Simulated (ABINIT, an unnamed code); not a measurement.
# W (Tungsten): phonons and their coupling to the electrons, part 6 of 6

Aim: phonons of metallic W (Tungsten) and how strongly they couple to the electrons.

ABINIT 10.8.3; DFT PBE, scalar-relativistic, plane waves, PseudoDojo norm-conserving pseudopotentials.

So far, electron-phonon coupling constant: step 10 (coupling on the Fermi surface) 0.226; step 11 (integration Gaussian, broadening 0.005 Ha) 0.380; step 12 (integration Gaussian, broadening 0.01 Ha) 0.383. Also logarithmic mean frequency weighted by the coupling (K): step 10 216; step 11 213; step 12 214.

## Step 14: Cross-check with the unnamed code

A second program on the same cell, potentials, cutoff and meshes tests the implementation of the phonon response, not its convergence. Its couplings are summed in its own way.

This step: DFT PBE, scalar-relativistic, plane waves, PseudoDojo norm-conserving pseudopotentials (unnamed code).

Contents of input.yaml:

```yaml
crystal:
  lattice:
    - [-1.5917995198, 1.5917995198, 1.5917995198]
    - [1.5917995198, -1.5917995198, 1.5917995198]
    - [1.5917995198, 1.5917995198, -1.5917995198]
  atoms:
    - { symbol: W, position: [0.0, 0.0, 0.0] }
kpoints:
  mp_grid: { grid: [16, 16, 16] }
hamiltonian:
  xc: pbe
  pseudopotentials: { kind: nc, accuracy: standard }
scf:
  occupations: { method: gaussian, width: 0.27211 }
output:
  eigenvalues: true
basis:
  ecutwfc: 843.553
phonons:
  method: dfpt
  qmesh: [4, 4, 4]
  temperatures: { t_max: 1000, t_step: 50 }
  qpath:
    path:
      - [[0.0, 0.0, 0.0], [0.5, -0.5, 0.5], [0.0, 0.0, 0.5], [0.0, 0.0, 0.0], [0.25, 0.25, 0.25], [0.5, -0.5, 0.5]]
      - [[0.25, 0.25, 0.25], [0.0, 0.0, 0.5]]
    npoints: 10
  electrical_resistivity: { temperatures: [77, 300], mesh: [32, 32, 32] }
```

The run is started by

```bash
$ dft run input.yaml --threads 16 --pin off --max-ram 32768MiB --backend cpu --events-out ev --progress --plain --runs-dir out
```

Numbers of over 12 decimals in the logs are rounded to 6 here.

What it wrote:

```text
Warning: basis.ecutwfc = 843.553 eV is below the records' recommended 1006.821291 eV, and the density's cutoff is lower with it unless basis.ecutrho_ratio is high enough to keep the records' density cutoff: compare with a run at a higher cutoff
Engine: dft, aarch64-unknown-linux-gnu
Pseudopotentials: kind: nc
Pseudopotential: W, nc, valence charge 14, recommended cutoff 1006.821291 eV (normal), W.nc.paw (PseudoDojo's, or run here from an input of PseudoDojo's; its table is named by hamiltonian.pseudopotentials.accuracy)
Functional definition: PBE
  parameter kappa = 0.804
  parameter beta = 0.066725
  exchange = pbe_x(kappa = kappa, mu = beta*pi^2/3)
  correlation = pbe_c(beta = beta)
Crystal: 1 atoms, lattice volume = 16.133 Å³
Basis set: ecut = 843.553 eV, 935 PW (Γ), exchange–correlation on 54×54×54 points (8 copies of the dense FFT grid, shifted against one another)
Bands: 11, of which v1, the nominal top of the filled ones, is band 7 counted from 1 (6 counted from 0)
Symmetry: 48 space group operations
k-points: 145 of 4096
Non-local potential: W, projectors of the file, l = 0: 2, l = 1: 2, l = 2: 2, l = 3: 2
Initial density: superposition of atomic densities (chi_scale 0.1, normalization cell)
Initial wavefunctions: pseudopotential atomic-orbital guess
Functional: x = pbe(κ = 0.804, μ = 0.219515), c = pbe(β = 0.066725)
SCF iter   1: F=—  HF=-2064.255366 eV  |F-HF|=—  |Δ(HF+E_count)|=         —  Δρ=6.37e-2  dr2=5.39e-1  ethr=3.10e-3  ⟨swp⟩=6.0  Hψ=11396  notcnv=0
preconditioner: auto → none  [metal: Δε(μ)=0.126 eV  Ē_g=9.083 eV  σ=0.272 eV  W_gap=0.25  n_scr=0 (ndim 8)  ℏωp=22.6 eV  f_vac=0.000  D(μ)=0.38/eV (n_scr^D=0)]
SCF iter   2: F=—  HF=-2064.076942 eV  |F-HF|=—  |Δ(HF+E_count)|=   1.78e-1  Δρ=2.41e-2  dr2=3.73e-2  ethr=3.10e-3  ⟨swp⟩=2.8  Hψ=4001  notcnv=0  defer=7
SCF iter   3: F=—  HF=-2064.074389 eV  |F-HF|=—  |Δ(HF+E_count)|=   2.55e-3  Δρ=7.29e-3  dr2=2.53e-3  ethr=2.66e-4  ⟨swp⟩=1.9  Hψ=1972  notcnv=0  defer=7
SCF iter   4: F=—  HF=-2064.074731 eV  |F-HF|=—  |Δ(HF+E_count)|=   3.42e-4  Δρ=2.81e-4  dr2=2.37e-6  ethr=1.81e-5  ⟨swp⟩=1.0  Hψ=1594  notcnv=0  defer=7
SCF iter   5: F=—  HF=-2064.074748 eV  |F-HF|=—  |Δ(HF+E_count)|=   1.71e-5  Δρ=1.27e-4  dr2=2.90e-7  ethr=1.69e-8  ⟨swp⟩=3.3  Hψ=3491  notcnv=0  defer=7
SCF iter   6: F=—  HF=-2064.074748 eV  |F-HF|=—  |Δ(HF+E_count)|=   6.02e-7  Δρ=2.54e-5  dr2=2.26e-8  ethr=2.07e-9  ⟨swp⟩=2.4  Hψ=2471  notcnv=0  defer=7
SCF iter   7: F=—  HF=-2064.074748 eV  |F-HF|=—  |Δ(HF+E_count)|=   8.50e-9  Δρ=6.83e-6  dr2=1.25e-9  ethr=1.61e-10  ⟨swp⟩=2.8  Hψ=2674  notcnv=0  defer=7
SCF iter   8: F=—  HF=-2064.074748 eV  |F-HF|=—  |Δ(HF+E_count)|=  4.59e-10  Δρ=8.01e-7  dr2=1.64e-11  ethr=8.91e-12  ⟨swp⟩=2.4  Hψ=2548  notcnv=0  defer=7
SCF iter   9: F=-2064.074748 eV  HF=-2064.074748 eV  |F-HF|=4.55e-13  |Δ(HF+E_count)|=  5.46e-12  Δρ=6.31e-8  dr2=1.08e-13  ethr=1.00e-12  ⟨swp⟩=7.1  Hψ=8544  notcnv=0
SCF 1 converged in 9 iterations: F = -2064.074748 eV  dr2 = 1.08e-13
NSCF: frozen V_eff on 145 k-points
WARN: eigensolver did not converge in 32 slots of this pass, the one above among them; of largest residual over every band (k=38): 1 band(s) unlocked (lowest unlocked band 10, counted from 0; max residual 4.00e-3 eV among the unlocked bands, 4.00e-3 eV over every band); of lowest unlocked band (k=1): band 10
NSCF: frozen V_eff on 349 k-points
DFPT response loops at q = (0, 0, 0) (fractional): preconditioner auto → Kerker (q_TF=auto, 2.665 Å⁻¹) (partly filled bands, converged f_vac=0.000); β = 1.00, the filter's whole step (`scf.mixing.beta` (0.50) is not read by the response loops under this deck's `scf.mixing.preconditioner`; to damp them name `kerker` or `kerker_dos`, under which they read `scf.mixing.beta`, and type it under 1.00, their step now; both keys bind the ground state too); Broyden in place of MSR1
NSCF: frozen V_eff on 4352 k-points
DFPT response loops at q = (0, 0, 0.25) (fractional): mixed as the last ones told, above
NSCF: frozen V_eff on 2196 k-points
DFPT response loops at q = (0, 0, -0.5) (fractional): mixed as the last ones told, above
NSCF: frozen V_eff on 8192 k-points
DFPT response loops at q = (0, 0.25, 0.25) (fractional): mixed as the last ones told, above
NSCF: frozen V_eff on 1178 k-points
DFPT response loops at q = (0.25, 0.25, 0.25) (fractional): mixed as the last ones told, above
NSCF: frozen V_eff on 2320 k-points
DFPT response loops at q = (0.25, 0.25, -0.25) (fractional): mixed as the last ones told, above
NSCF: frozen V_eff on 4352 k-points
DFPT response loops at q = (0.25, -0.5, -0.5) (fractional): mixed as the last ones told, above
NSCF: frozen V_eff on 698 k-points
DFPT response loops at q = (-0.5, -0.5, -0.5) (fractional): mixed as the last ones told, above
SCF iter   1: F=—  HF=-2064.255366 eV  |F-HF|=—  |Δ(HF+E_count)|=         —  Δρ=6.37e-2  dr2=5.39e-1  ethr=3.10e-3  ⟨swp⟩=6.0  Hψ=11396  notcnv=0
SCF iter   2: F=—  HF=-2064.076942 eV  |F-HF|=—  |Δ(HF+E_count)|=   1.78e-1  Δρ=2.41e-2  dr2=3.73e-2  ethr=3.10e-3  ⟨swp⟩=2.8  Hψ=4001  notcnv=0  defer=7
SCF iter   3: F=—  HF=-2064.074389 eV  |F-HF|=—  |Δ(HF+E_count)|=   2.55e-3  Δρ=7.29e-3  dr2=2.53e-3  ethr=2.66e-4  ⟨swp⟩=1.9  Hψ=1972  notcnv=0  defer=7
SCF iter   4: F=—  HF=-2064.074731 eV  |F-HF|=—  |Δ(HF+E_count)|=   3.42e-4  Δρ=2.81e-4  dr2=2.37e-6  ethr=1.81e-5  ⟨swp⟩=1.0  Hψ=1594  notcnv=0  defer=7
SCF iter   5: F=—  HF=-2064.074748 eV  |F-HF|=—  |Δ(HF+E_count)|=   1.71e-5  Δρ=1.27e-4  dr2=2.90e-7  ethr=1.69e-8  ⟨swp⟩=3.3  Hψ=3491  notcnv=0  defer=7
SCF iter   6: F=—  HF=-2064.074748 eV  |F-HF|=—  |Δ(HF+E_count)|=   6.02e-7  Δρ=2.54e-5  dr2=2.26e-8  ethr=2.07e-9  ⟨swp⟩=2.4  Hψ=2471  notcnv=0  defer=7
SCF iter   7: F=—  HF=-2064.074748 eV  |F-HF|=—  |Δ(HF+E_count)|=   8.50e-9  Δρ=6.83e-6  dr2=1.25e-9  ethr=1.61e-10  ⟨swp⟩=2.8  Hψ=2674  notcnv=0  defer=7
SCF iter   8: F=—  HF=-2064.074748 eV  |F-HF|=—  |Δ(HF+E_count)|=  4.59e-10  Δρ=8.01e-7  dr2=1.64e-11  ethr=8.91e-12  ⟨swp⟩=2.4  Hψ=2548  notcnv=0  defer=7
SCF iter   9: F=-2064.074748 eV  HF=-2064.074748 eV  |F-HF|=4.55e-13  |Δ(HF+E_count)|=  5.46e-12  Δρ=6.59e-8  dr2=1.10e-13  ethr=1.00e-12  ⟨swp⟩=3.0  Hψ=3734  notcnv=0
SCF 2 converged in 9 iterations: F = -2064.074748 eV  dr2 = 1.10e-13
NSCF: frozen V_eff on 145 k-points
NSCF: frozen V_eff on 897 k-points
[...]
SCF converged after 9 iterations
Free energy (F): -2064.074748 eV
Harris-Foulkes:  -2064.074748 eV  (|F-HF|=4.55e-13)
Internal energy: -2064.058462 eV  (E = F + TS)
E sigma→0 (E₀):  -2064.066605 eV
Entropy (-TS):   -0.016286 eV (-16.286 meV/atom)
Fermi energy:    22.097308 eV
--- Per-component energies (eV) ---
  E_band       = -88.921923
  E_kinetic    = 551.835653
  E_local      = -1115.989672  (includes V_loc(G=0)·N_el)
  E_nonlocal   = 342.689455
  E_hartree    = 221.402679
  E_xc         = -450.866360
  E_vxc        = -310.262722  (∫ρ·V_xc dr)
  E_ewald      = -1613.130216
  E_smearing   = -0.016286  (= −TS)
  E_closure    = -0.000000  (closes the sum)
  Σ components = -2064.074748   (vs F -2064.074748, Δ=0.00e0)
--- Band table (eV; the first three rows and the last of 145) ---
  k-point 0: bands = [... 3 lower, -15.6985, 12.5554, 20.8945, 20.8945, 20.8945, 24.3131, 24.3131, 36.5548]
  k-point 1: bands = [... 3 lower, -15.6988, 12.7408, 20.7828, 20.8695, 21.0735, 24.1363, 24.3153, 36.7099]
  k-point 2: bands = [... 3 lower, -15.6994, 13.2712, 20.4803, 20.7544, 21.6032, 23.7904, 24.3324, 37.0727]
  k-point 144: bands = [... 3 lower, -16.5507, 16.4084, 16.4084, 27.1349, 27.1349, 27.1349, 30.1915, 30.1915]
--- Phonons (Γ-DFPT): 1 representative perturbation + reference (Σ response iterations 4) ---
  ASR residual: 8.170e-5 → 0.000e0 eV/Å²; symmetrization residual: 4.066e-20 eV/Å²
  ASR residual per site (eV/Å²): 8.17e-5
  Γ frequencies (cm⁻¹): 0.00 0.00 0.00
--- Phonons (arbitrary-q DFPT): 8 irreducible q on the 4×4×4 mesh ---
  q = [0.0000, 0.0000, 0.0000] (star 1, of the zone-centre solve; hermiticity 2.47e-24, symmetrization 8.29e-16): -0.00 -0.00 -0.00
  q = [0.0000, 0.0000, 0.2500] (star 12, 2 solved perturbations in 3336 linear systems a pass and spin channel, the states on 2176 of 4096 k-point pairs; hermiticity 1.16e-13, symmetrization 1.02e-13, the responses' own estimated error 2.3e-7 eV/Å²): 98.08 98.65 159.90
  q = [0.0000, 0.0000, -0.5000] (star 6, 2 solved perturbations in 1719 linear systems a pass and spin channel, the states on 1098 of 4096 k-point pairs; hermiticity 4.68e-14, symmetrization 6.62e-14, the responses' own estimated error 2.4e-7 eV/Å²): 129.85 145.39 216.44
  q = [0.0000, 0.2500, 0.2500] (star 24, 2 solved perturbations in 6272 linear systems a pass and spin channel, the states on 4096 of 4096 k-point pairs; hermiticity 7.93e-11, symmetrization 6.20e-14, the responses' own estimated error 2.4e-7 eV/Å²): 145.75 163.88 193.68
  q = [0.2500, 0.2500, 0.2500] (star 2, 1 solved perturbation on 589 of 4096 k-point pairs; hermiticity 1.28e-13, symmetrization 1.97e-13, the responses' own estimated error 2.2e-7 eV/Å²): 176.26 176.26 176.26
  q = [0.2500, 0.2500, -0.2500] (star 6, 2 solved perturbations in 1808 linear systems a pass and spin channel, the states on 1160 of 4096 k-point pairs; hermiticity 1.96e-14, symmetrization 7.59e-14, the responses' own estimated error 2.4e-7 eV/Å²): 131.02 131.02 195.31
  q = [0.2500, -0.5000, -0.5000] (star 12, 2 solved perturbations in 3336 linear systems a pass and spin channel, the states on 2176 of 4096 k-point pairs; hermiticity 1.30e-13, symmetrization 5.85e-14): 151.36 177.03 199.76
  q = [-0.5000, -0.5000, -0.5000] (star 1, 1 solved perturbation on 349 of 4096 k-point pairs; hermiticity 6.03e-14, symmetrization 9.07e-14, the responses' own estimated error 2.4e-7 eV/Å²): 174.62 174.62 174.62
  sum rule: each row above includes the acoustic sum rule's correction from the zone centre's row sums; it moved no ω² by more than (0.35 cm⁻¹)²
  mesh force constants: q→R imaginary residual 0.00e0; ASR residual 8.170e-5 → 0.000e0 eV/Å²; symmetrization residual 1.776e-14 eV/Å²
  interpolated dispersion: 62 rows × 3 modes
  density of states and harmonic sums: on the 28×28×28 q-mesh, interpolated from the force constants of a 4×4×4 supercell (no non-analytic term)
  largest difference from the sums on the solved wave vectors: F 1.12e-2 eV, S 1.52e-5 and C_V 4.03e-6 eV/K
  zero-point energy: 0.029145 eV/cell   skipped modes (ω ≤ 0): 3   left out of the sums: 4.56e-5 of the cell's modes: C_V's classical limit lies that fraction below 3 k_B per atom; for a crystal, a wire or a layer, F and S can be off by more, and a phonons.interpolated_qmesh denser along its periods is the remedy for the sampling
--- Electrical resistivity: potentials and phonons of a 4×4×4 supercell ---
  scattering by harmonic phonons alone, with no dipole-dipole term; scattering by other electrons, impurities, surfaces and spin disorder is left out, and so is spin–orbit coupling
  the resistivity is that of a variational response, whose dependence on the energy is improved iteratively
  at the Fermi level of each mesh (of a tensor a third of its trace):
           mesh   spin    states/(eV spin)  plasma energy (eV)         λ      λ_tr    ħω_log (meV)
       32×32×32                     0.2176              7.4921    0.2904    0.2877          18.631
       16×16×16                     0.2130              7.3445    0.2848    0.2834          18.688
          8×8×8                     0.2310              7.3493    0.3244    0.3202          18.819
  resistivity on the deck's mesh, µΩ·cm:
     T (K)       trace/3  mesh converged            xx            yy            zz    lowest order   relaxation time
     77.00     6.7907e-1             yes     6.7907e-1     6.7907e-1     6.7907e-1       8.2887e-1         7.2545e-1
    300.00      5.5701e0              no      5.5701e0      5.5701e0      5.5701e0        5.9268e0          5.8199e0
  mean free path at 77 K (of a tensor a third of its trace): 148 nm by what each carries, 123 by the Fermi surface alone
  Hall coefficient in a weak field at 77 K (a third of the trace): 1.372e-10 m³/C (as a tensor it moves by 1.5 % between the two finest meshes); by each state's relaxation time: 1.499e-10 m³/C; by a constant relaxation time: 4.019e-11 m³/C
  mean free path at 300 K (of a tensor a third of its trace): 16.8 nm by what each carries, 15.0 by the Fermi surface alone
  Hall coefficient in a weak field at 300 K (a third of the trace): 1.512e-10 m³/C (as a tensor it moves by 0.8 % between the two finest meshes); by each state's relaxation time: 1.539e-10 m³/C; by a constant relaxation time: 3.774e-11 m³/C
  the resistivity times a path that all electrons share, by the Fermi surface of the deck's mesh alone (a third of the trace): 8.379e-16 Ω·m²
  not converged in the mesh (λ; λ_tr; the resistivity at 300 K by 3.35 %): between neighbouring meshes, the two finest first, λ moves by 1.91 % and 13.90 %, λ_tr by 1.50 % and 12.99 % and the resistivity by up to 3.35 % and 13.82 %; an estimate, no bound, puts it up to 2.4e-7 % above the Boltzmann equation's exact value after up to 5 iterations (at most 30 are made, fewer where the estimate is under 1.0e-6 % of each spin channel's own resistivity)
  vibrations of 64 cells: unjudged by the run; compare a larger repeat
  the changes of the potential over all sites missed a rigid shift's by 0.00 % (the site terms' by 0.00 %)
  at the force constants' own smearing the fine mesh and the k-points of their solves give squared frequencies that differ by 5.6 % of the larger at the most, at (0, 0, -0.5)
```

The job ended after 91 s (16 threads of Arm Neoverse V2, shared host; peak memory 4.2 GiB; 21 min of CPU time).

Numbers from this step:

```yaml
sum_rule_residual_before_enforcement: 8.17e-5 eV/Å²
mean_frequency: 156.7 cm⁻¹
debye_temperature_second_moment: 298 K
logarithmic_mean_frequency: 152 cm⁻¹
electron_phonon_coupling_constant: 0.2904
logarithmic_mean_frequency_weighted_by_the_coupling: 216.2 K
lowest_mode_on_the_q_mesh_acoustic_ones_at_the_zone_centre_apart: 98.08 cm⁻¹
vibrational_entropy_at_300_k: 33.43 J/(mol atoms K)
```

The alpha^2 F has structure finer than the step of the table below, so its rows give means over 1 meV, whole bins alone (the curve runs from 0.052 to 26.7 meV). Peaks (meV: height): 20.1: 0.359, 25.4: 0.439.

Table of alpha^2 F by phonon energy; means over each step:

```
phonon energy (meV)  alpha^2 F
                  1     2.5e-5
                  2     3.9e-4
                  3     9.1e-4
                  4    0.00159
                  5    0.00243
                  6    0.00339
                  7    0.00431
                  8    0.00544
                  9    0.00700
                 10    0.00915
                 11     0.0123
                 12     0.0180
                 13     0.0273
                 14     0.0426
                 15     0.0674
                 16      0.142
                 17      0.273
                 18      0.324
                 19      0.337
                 20      0.345
                 21      0.247
                 22      0.162
                 23      0.135
                 24      0.219
                 25      0.309
                 26     0.0878
```

## Step 15: The two compared: ABINIT PseudoDojo and the unnamed code, PseudoDojo

Worked out from the results:

```
root-mean-square difference             : 0.02 cm⁻¹
largest difference                      : 0.03 cm⁻¹
root-mean-square difference on the path : 0 cm⁻¹
largest difference on the path          : 0.1 cm⁻¹
```

The two runs side by side. Further quantities:

```
 quantity  ABINIT PseudoDojo  unnamed, PseudoDojo
        λ              0.226                0.29
ω_log (K)              215.9               216.2
```

The interpolated bands of the two lie on top of each other.

At the solved wavevectors the largest difference (acoustic modes at Γ apart) is 0.01 % of the highest mode; λ differs by 22 %.

## Step 16: Outcome

| Item | Value |
| --- | --- |
| space group after relaxation | Im-3m |
| volume per atom | 16.1 Å³ |
| q mesh | 4×4×4 |
| lowest mode on the q mesh (acoustic ones at the zone centre apart) | 98.1 cm⁻¹ |
| zero-point energy per atom | 29.1 meV |
| heat capacity at 300 K | 23.8 J/(mol atoms K) |
| vibrational entropy at 300 K | 33.4 J/(mol atoms K) |
| electron-phonon coupling constant | 0.226 |
| logarithmic mean frequency weighted by the coupling | 215.9 K |
| density of states at the Fermi level | 0.407 states/eV/cell |
| imaginary modes on the q mesh | none |
| largest difference from the unnamed code, PseudoDojo | 0.03 cm⁻¹ |

In words: These meshes don't fix the electron-phonon coupling of W (Tungsten): λ on the q mesh runs from 0.23 to 0.38 with the way of summing, weak coupling throughout. W (Tungsten) is dynamically stable on the 4×4×4 mesh; its spectrum reaches 216 cm⁻¹. λ is 0.23 by tetrahedra on the dense mesh and 0.29 by the unnamed code's sums without a broadening; neither is converged in the meshes. ABINIT PseudoDojo and the unnamed code, PseudoDojo agree to 0.03 cm⁻¹ (0.01 % of the highest mode compared) on all solved modes but the acoustic ones at Γ. These are harmonic frequencies at zero temperature: anharmonic shifts and linewidths and thermal expansion are left out. Spin-orbit coupling is left out, which can matter for the heavy elements here. In a metal the frequencies hang on the k mesh and the smearing, most of all near Kohn anomalies. The unnamed code warns that the cutoff lies 16 % under the one recommended for these files; agreement at one cutoff is not convergence.

[Host names and launcher messages were left out of these logs when they were recorded.]

[Logs are printed without paths, hosts, clocks, repeated set-up lines and the standing remarks that a program may print on its own settings, such as how far it seeks lower states.]

[Hosts, paths, dates, database ids (printed as entryN), source tags and the programs' standing remarks are cut or masked in the printed files.]
